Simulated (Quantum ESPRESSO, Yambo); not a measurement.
# Quasiparticle gap of NaHO (R3m) in Yambo, part 2 of 3

How does a plane-wave GW calculation on NaHO (R3m) run from the first input to the gap?

Quantum ESPRESSO 7.5 and Yambo 5.3.0; PBEsol and many-body steps on it, plane waves. Known limits of the many-body steps: not at the basis limit; coarse k mesh.

So far. Step 2 (Ground state): The gap is direct, at Γ. Step 3 (Bands along the symmetry lines): The gap is 3.199 eV, as in the run before at this level.

### 4. Empty states on the mesh, 4×4×4 mesh, 80 bands

Level of this step: DFT, PBEsol, plane waves, norm-conserving pseudopotentials (Quantum ESPRESSO).

The sums over transitions need many empty states on a uniform mesh; this step solves for them.

File pw.in:

```
&control
  calculation = 'nscf'
  prefix = 'x'
  outdir = 'o'
  pseudo_dir = 'pseudo'
/
&system
  ibrav = 0
  nat = 3
  ntyp = 3
  ecutwfc = 76.0
  nbnd = 80
  force_symmorphic = .true.
/
&electrons
  conv_thr = 1e-9
  electron_maxstep = 80
  diago_full_acc = .true.
  diago_thr_init = 5e-6
/
ATOMIC_SPECIES
  Na 22.99 Na.upf
  H 1.008 H.upf
  O 15.999 O.upf
CELL_PARAMETERS angstrom
  1.9056533842 1.1002294943 2.5405123348
  -1.9056533842 1.1002294943 2.5405123348
  -0.0000000000 -2.2004589887 2.5405123348
ATOMIC_POSITIONS crystal
  Na 0.0140300000 0.0140300000 0.0140300000
  H 0.6133060000 0.6133060000 0.6133060000
  O 0.4858690000 0.4858690000 0.4858690000
K_POINTS automatic
  4 4 4 0 0 0
```

Run with:

```console
$ OMP_NUM_THREADS=1 mpirun -n 4 pw.x -nk 4 -in pw.in > pw.out
```

Log:

```text
[banner, memory and clock lines left out]
Program PWSCF v.7.5 starts

     Atomic positions and unit cell read from directory:
     o/x.save/

     Message from routine setup:
     using ibrav=0 with symmetry is DISCOURAGED, use correct ibrav instead

     G-vector sticks info

     bravais-lattice index     =            0
     lattice parameter (alat)  =       6.3513  a.u.
     unit-cell volume          =     215.6733 (a.u.)^3
     number of atoms/cell      =            3
     number of atomic types    =            3
     number of electrons       =        16.00
     number of Kohn-Sham states=           80
     kinetic-energy cutoff     =      76.0000  Ry
     charge density cutoff     =     304.0000  Ry
     Exchange-correlation= PBESOL
                           (   1   4  10   8   0   0   0)

     celldm(1)=   6.351342  celldm(2)=   0.000000  celldm(3)=   0.000000
     celldm(4)=   0.000000  celldm(5)=   0.000000  celldm(6)=   0.000000

     crystal axes: (cart. coord. in units of alat)
               a(1) = (   0.566992   0.327353   0.755883 )
               a(2) = (  -0.566992   0.327353   0.755883 )
               a(3) = (  -0.000000  -0.654707   0.755883 )

     reciprocal axes: (cart. coord. in units 2 pi/alat)
               b(1) = (  0.881846  0.509134  0.440985 )
               b(2) = ( -0.881846  0.509134  0.440985 )
               b(3) = (  0.000000 -1.018268  0.440985 )
     Pseudo is Norm-conserving, Zval =  9.0
     Generated using ONCVPSP code by D. R. Hamann
     Using radial grid of 2016 points,  4 beta functions with:
     Pseudo is Norm-conserving, Zval =  1.0
     Generated using ONCVPSP code by D. R. Hamann
     Using radial grid of 1180 points,  3 beta functions with:
     Pseudo is Norm-conserving + core correction, Zval =  6.0
     Generated using ONCVPSP code by D. R. Hamann
     Using radial grid of  936 points,  5 beta functions with:
     Na                9.00    22.99000     Na( 1.00)
     H                 1.00     1.00800     H ( 1.00)
     O                 6.00    15.99900     O ( 1.00)

      6 Sym. Ops. (no inversion) found

   Cartesian axes

     site n.     atom                  positions (alat units)
         1        Na     tau(   1) = (  -0.0000000  -0.0000000   0.0318151  )
         2        H      tau(   2) = (  -0.0000000  -0.0000000   1.3907631  )
         3        O      tau(   3) = (   0.0000000  -0.0000000   1.1017806  )

     number of k points=    13
                       cart. coord. in units 2pi/alat
        k(    1) = (   0.0000000   0.0000000   0.0000000), wk =   0.0312500
        k(    2) = (   0.0000000  -0.2545670   0.1102463), wk =   0.1875000
        k(    3) = (   0.0000000   0.5091340  -0.2204926), wk =   0.0937500
[...]
k(   12) = (   0.6613844   0.1272835  -0.2204926), wk =   0.1875000
        k(   13) = (   0.0000000   0.0000000  -0.6614779), wk =   0.0312500

     Dense  grid:    19281 G-vectors     FFT dimensions: (  36,  36,  36)

     The potential is recalculated from file :
     o/x.save/charge-density

     Starting wfcs are   10 randomized atomic wfcs +   70 random wfcs

     Band Structure Calculation

     End of band structure calculation

          k = 0.0000 0.0000 0.0000 (  2413 PWs)   bands (ev):

   -47.3636 -19.4415 -19.4415 -19.4258 -15.4557  -1.7440   1.5994   1.5994
     4.7985  14.6255  14.6255  14.8659  18.6211  19.8717  19.8717  21.8494
    21.8494  25.1761  28.0986  28.0986  28.3274  31.4812  37.0259  37.0259
[...]
k = 0.0000-0.2546 0.1102 (  2405 PWs)   bands (ev):

[...]
k = 0.0000 0.5091-0.2205 (  2408 PWs)   bands (ev):

[...]
80.1683  80.3845  82.2995  83.1640  84.9457  85.3772  85.6653  88.9711
    90.4652  91.3472  92.2735  92.8461  93.0158  93.9866  95.9440  96.1416

          k =-0.2205-0.1273 0.2205 (  2413 PWs)   bands (ev):

     [... further k-points ...]

     highest occupied, lowest unoccupied level (ev):     1.5994    4.7985

     XML data file, pseudopotentials, collected wavefunctions
```

Elapsed: 5.2 s, on 4 MPI ranks of Arm Neoverse V1, shared host; peak memory 0.23 GiB; 21 s of CPU time.

Numbers from this step:

- gap: 3.199 eV
- k of the valence top: 0, 0, 0
- k of the conduction bottom: 0, 0, 0
- least direct gap: 3.199 eV
- k points computed: 13
- lowest point of the top converged band, above the valence top: 91.1376 eV

On this mesh the gap is 3.199 eV.

### 5. Conversion and set-up

This step: Yambo 5.3.0; conversion and set-up on PBEsol, plane waves, norm-conserving pseudopotentials.

The states are converted to the many-body program's format and the q mesh is built.

Run with:

```console
$ (cd o/x.save; p2y > p2y.log; mv SAVE ../..); yambo > setup.log
```

Log:

```text
 Yambo, version 5.3.0

 [02] CORE Variables Setup
 =========================

  [02.01] Unit cells
  ==================

  Cell kind             :  Unknown
  Atoms in the cell     :  Na  H  O
  number of Na atoms    :  1
  number of H  atoms    :  1
  number of O  atoms    :  1

  List of atomic masses
  Mass of Na    :  22.99000
  Mass of H     :  1.008000
  Mass of O     :  15.99900

  List of atomic coordinates    : [cc]
  Na1       : -0.29369E-17 -0.26513E-11  0.20207      order 1
  H1       : -0.21282E-16 -0.11590E-09   8.8332      order 2
  O1       :  0.15681E-16 -0.91816E-10   6.9978      order 3

  Alat factors          :  4.800873  4.800873  4.800873 [a.u.]
  Direct lattice volume :  215.6733 [a.u.]
  Direct lattice vectors:  A[ 1 ]  A[ 2 ]  A[ 3 ]
   A[ 1 ]:  0.750106  0.433074  1.000000  [iru]
   3.601163  2.079132  4.800873  [cc]
   A[ 2 ]: -0.750106  0.433074  1.000000  [iru]
  -3.601163  2.079132  4.800873  [cc]
   A[ 3 ]: -0.000000 -0.866148  1.000000  [iru]
  -0.000000 -4.158265  4.800873  [cc]

  Recip. lattice volume :  1.150120 [a.u.]
  Recip. lattice vectors:  B[ 1 ]  B[ 2 ]  B[ 3 ]
   B[ 1 ]:  0.666573  0.384846  0.333333  [iku]
   0.872383  0.503670  0.436253  [cc]
   B[ 2 ]: -0.666573  0.384846  0.333333  [iku]
  -0.872383  0.503670  0.436253  [cc]
   B[ 3 ]:  0.13346E-16 -0.76969      0.33333      [iku]
   0.17467E-16  -1.0073      0.43625      [cc]

  [02.02] Symmetries
  ==================

  Inversion symmetry    : yes
  Spatial inversion     : no
  Inversion index       :   7
  K-space Time-reversal : yes
  Magnetic symmetries   : no
  Time-reversal derived K-space symmetries:   7  12
  Group table correct   : yes
  Symmetries units      :  [cc]

   [S  1]:   1.0000      0.39243E-16  0.12695E-15  0.75039E-17   1.0000     -0.28083E-16  0.16917E-16 -0.15725E-16   1.0000
   [S  2]: -0.50000      0.86603      0.12695E-15 -0.86603     -0.50000     -0.28083E-16 -0.11363E-10 -0.19681E-10   1.0000
   [S  3]: -0.50000     -0.86603      0.12695E-15  0.86603     -0.50000     -0.28083E-16  0.11363E-10 -0.19681E-10   1.0000
   [S  4]:  -1.0000      0.39243E-16  0.12695E-15 -0.75039E-17   1.0000     -0.28083E-16 -0.16917E-16 -0.15725E-16   1.0000
   [S  5]:  0.50000      0.86603      0.12695E-15  0.86603     -0.50000     -0.28083E-16  0.11363E-10 -0.19681E-10   1.0000
   [S  6]:  0.50000     -0.86603      0.12695E-15 -0.86603     -0.50000     -0.28083E-16 -0.11363E-10 -0.19681E-10   1.0000
   [S* 7]:  -1.0000     -0.39243E-16 -0.12695E-15 -0.75039E-17  -1.0000      0.28083E-16 -0.16917E-16  0.15725E-16  -1.0000
   [S* 8]:  0.50000     -0.86603     -0.12695E-15  0.86603      0.50000      0.28083E-16  0.11363E-10  0.19681E-10  -1.0000
   [S* 9]:  0.50000      0.86603     -0.12695E-15 -0.86603      0.50000      0.28083E-16 -0.11363E-10  0.19681E-10  -1.0000
[...]
K [ 9]         [rlu]:  0.250000  0.250000 -0.500000
[...]
K [10]         [rlu]:  0.250000  0.250000 -0.250000
[...]
K [11]         [rlu]:  0.250000 -0.500000 -0.500000
[...]
K [12]         [rlu]:  0.250000 -0.500000 -0.250000
         WF components:  2428
  K [13]         [rlu]: -0.500000 -0.500000 -0.500000
         WF components:  2414

  [02.05] Energies & Occupations
  ==============================

  [X] === General ===
  [X] Electronic Temperature                        :  0.000000  0.000000 [eV K]
  [X] Bosonic    Temperature                        :  0.000000  0.000000 [eV K]
  [X] Finite Temperature mode                       : no
  [X] El. density                                   :  0.50063E+24 [cm-3]
  [X] Fermi Level                                   :  1.599385 [eV]

  [X] === Gaps and Widths ===
  [X] Conduction Band Min                           :  3.199071 [eV]
  [X] Valence Band Max                              :  0.000000 [eV]
  [X] Filled Bands                                  :   8
  [X] Empty Bands                                   :    9   80
  [X] Direct Gap                                    :  3.199071 [eV]
  [X] Direct Gap localized at k                     :  1
  [X] Indirect Gap                                  :  3.199071 [eV]
  [X] Indirect Gap between kpts                     :  1  1
  [X] Last valence band width                       :  0.865813 [eV]
  [X] 1st conduction band width                     :  4.942712 [eV]

  E @ K [ 1]:  [eV]
   -48.963      -21.041      -21.041      -21.025      -17.055      -3.3433     -0.66845E-09   0.0000
[...]
occ @ K [ 1]
[...]
E @ K [ 2]:  [eV]
[...]
occ @ K [ 2]
[...]
E @ K [ 3]:  [eV]
[...]
occ @ K [ 3]
[...]
E @ K [ 8]:  [eV]
[...]
occ @ K [ 8]
[...]
E @ K [ 9]:  [eV]
[...]
occ @ K [ 9]
[...]
E @ K [10]:  [eV]
[...]
occ @ K [10]
[...]
E @ K [11]:  [eV]
[...]
occ @ K [11]
[...]
E @ K [12]:  [eV]
[...]
occ @ K [12]
[...]
E @ K [13]:  [eV]
[...]
occ @ K [13]
   2.000000  2.000000  2.000000  2.000000  2.000000  2.000000  2.000000  2.000000
   0.000000  0.000000  0.000000  0.000000  0.000000  0.000000  0.000000  0.000000

 [03] Transferred momenta grid and indexing
 ==========================================

 IBZ Q-points                                      :  13
 BZ  Q-points                                      :   64

 K/Q-points units:
 rlu = crystal or reduced units; cc = cartesian coordinates; iku = interal k-units

 Q [ 1]         [rlu]:  0.000000  0.000000  0.000000
 Q [ 2]         [rlu]:  0.16057E-16  0.21796E-17  0.25000
 Q [ 3]         [rlu]:  0.54279E-16  0.82034E-16 -0.50000
[...]
Q [ 8]         [rlu]:  0.250000  0.250000  0.250000
 Q [ 9]         [rlu]:  0.250000  0.250000  0.500000
 Q [10]         [rlu]:  0.250000  0.250000 -0.250000
 Q [11]         [rlu]:  0.250000  0.500000  0.500000
 Q [12]         [rlu]:  0.250000 -0.500000 -0.250000
 Q [13]         [rlu]: -0.500000 -0.500000 -0.500000

  [03.01] X indexes
  =================

   [03.01.01] Sigma indexes
   ========================

 [06] Game Over & Game summary
```

(Part 2 of 3 ends here.)

[Paths, hosts, dates, memory and timing lines, banners, echoed tables and standing remarks are left out of the program output.]

[Logs are printed without paths, hosts, clocks, repeated set-up lines and the standing remarks that a program may print on its own settings, such as how far it seeks lower states.]

[Runs of the session that timed out or met a known fault of the program may be left out.]

[Hosts, paths, dates, database ids (printed as entryN), source tags and the programs' standing remarks are cut or masked in the printed files.]
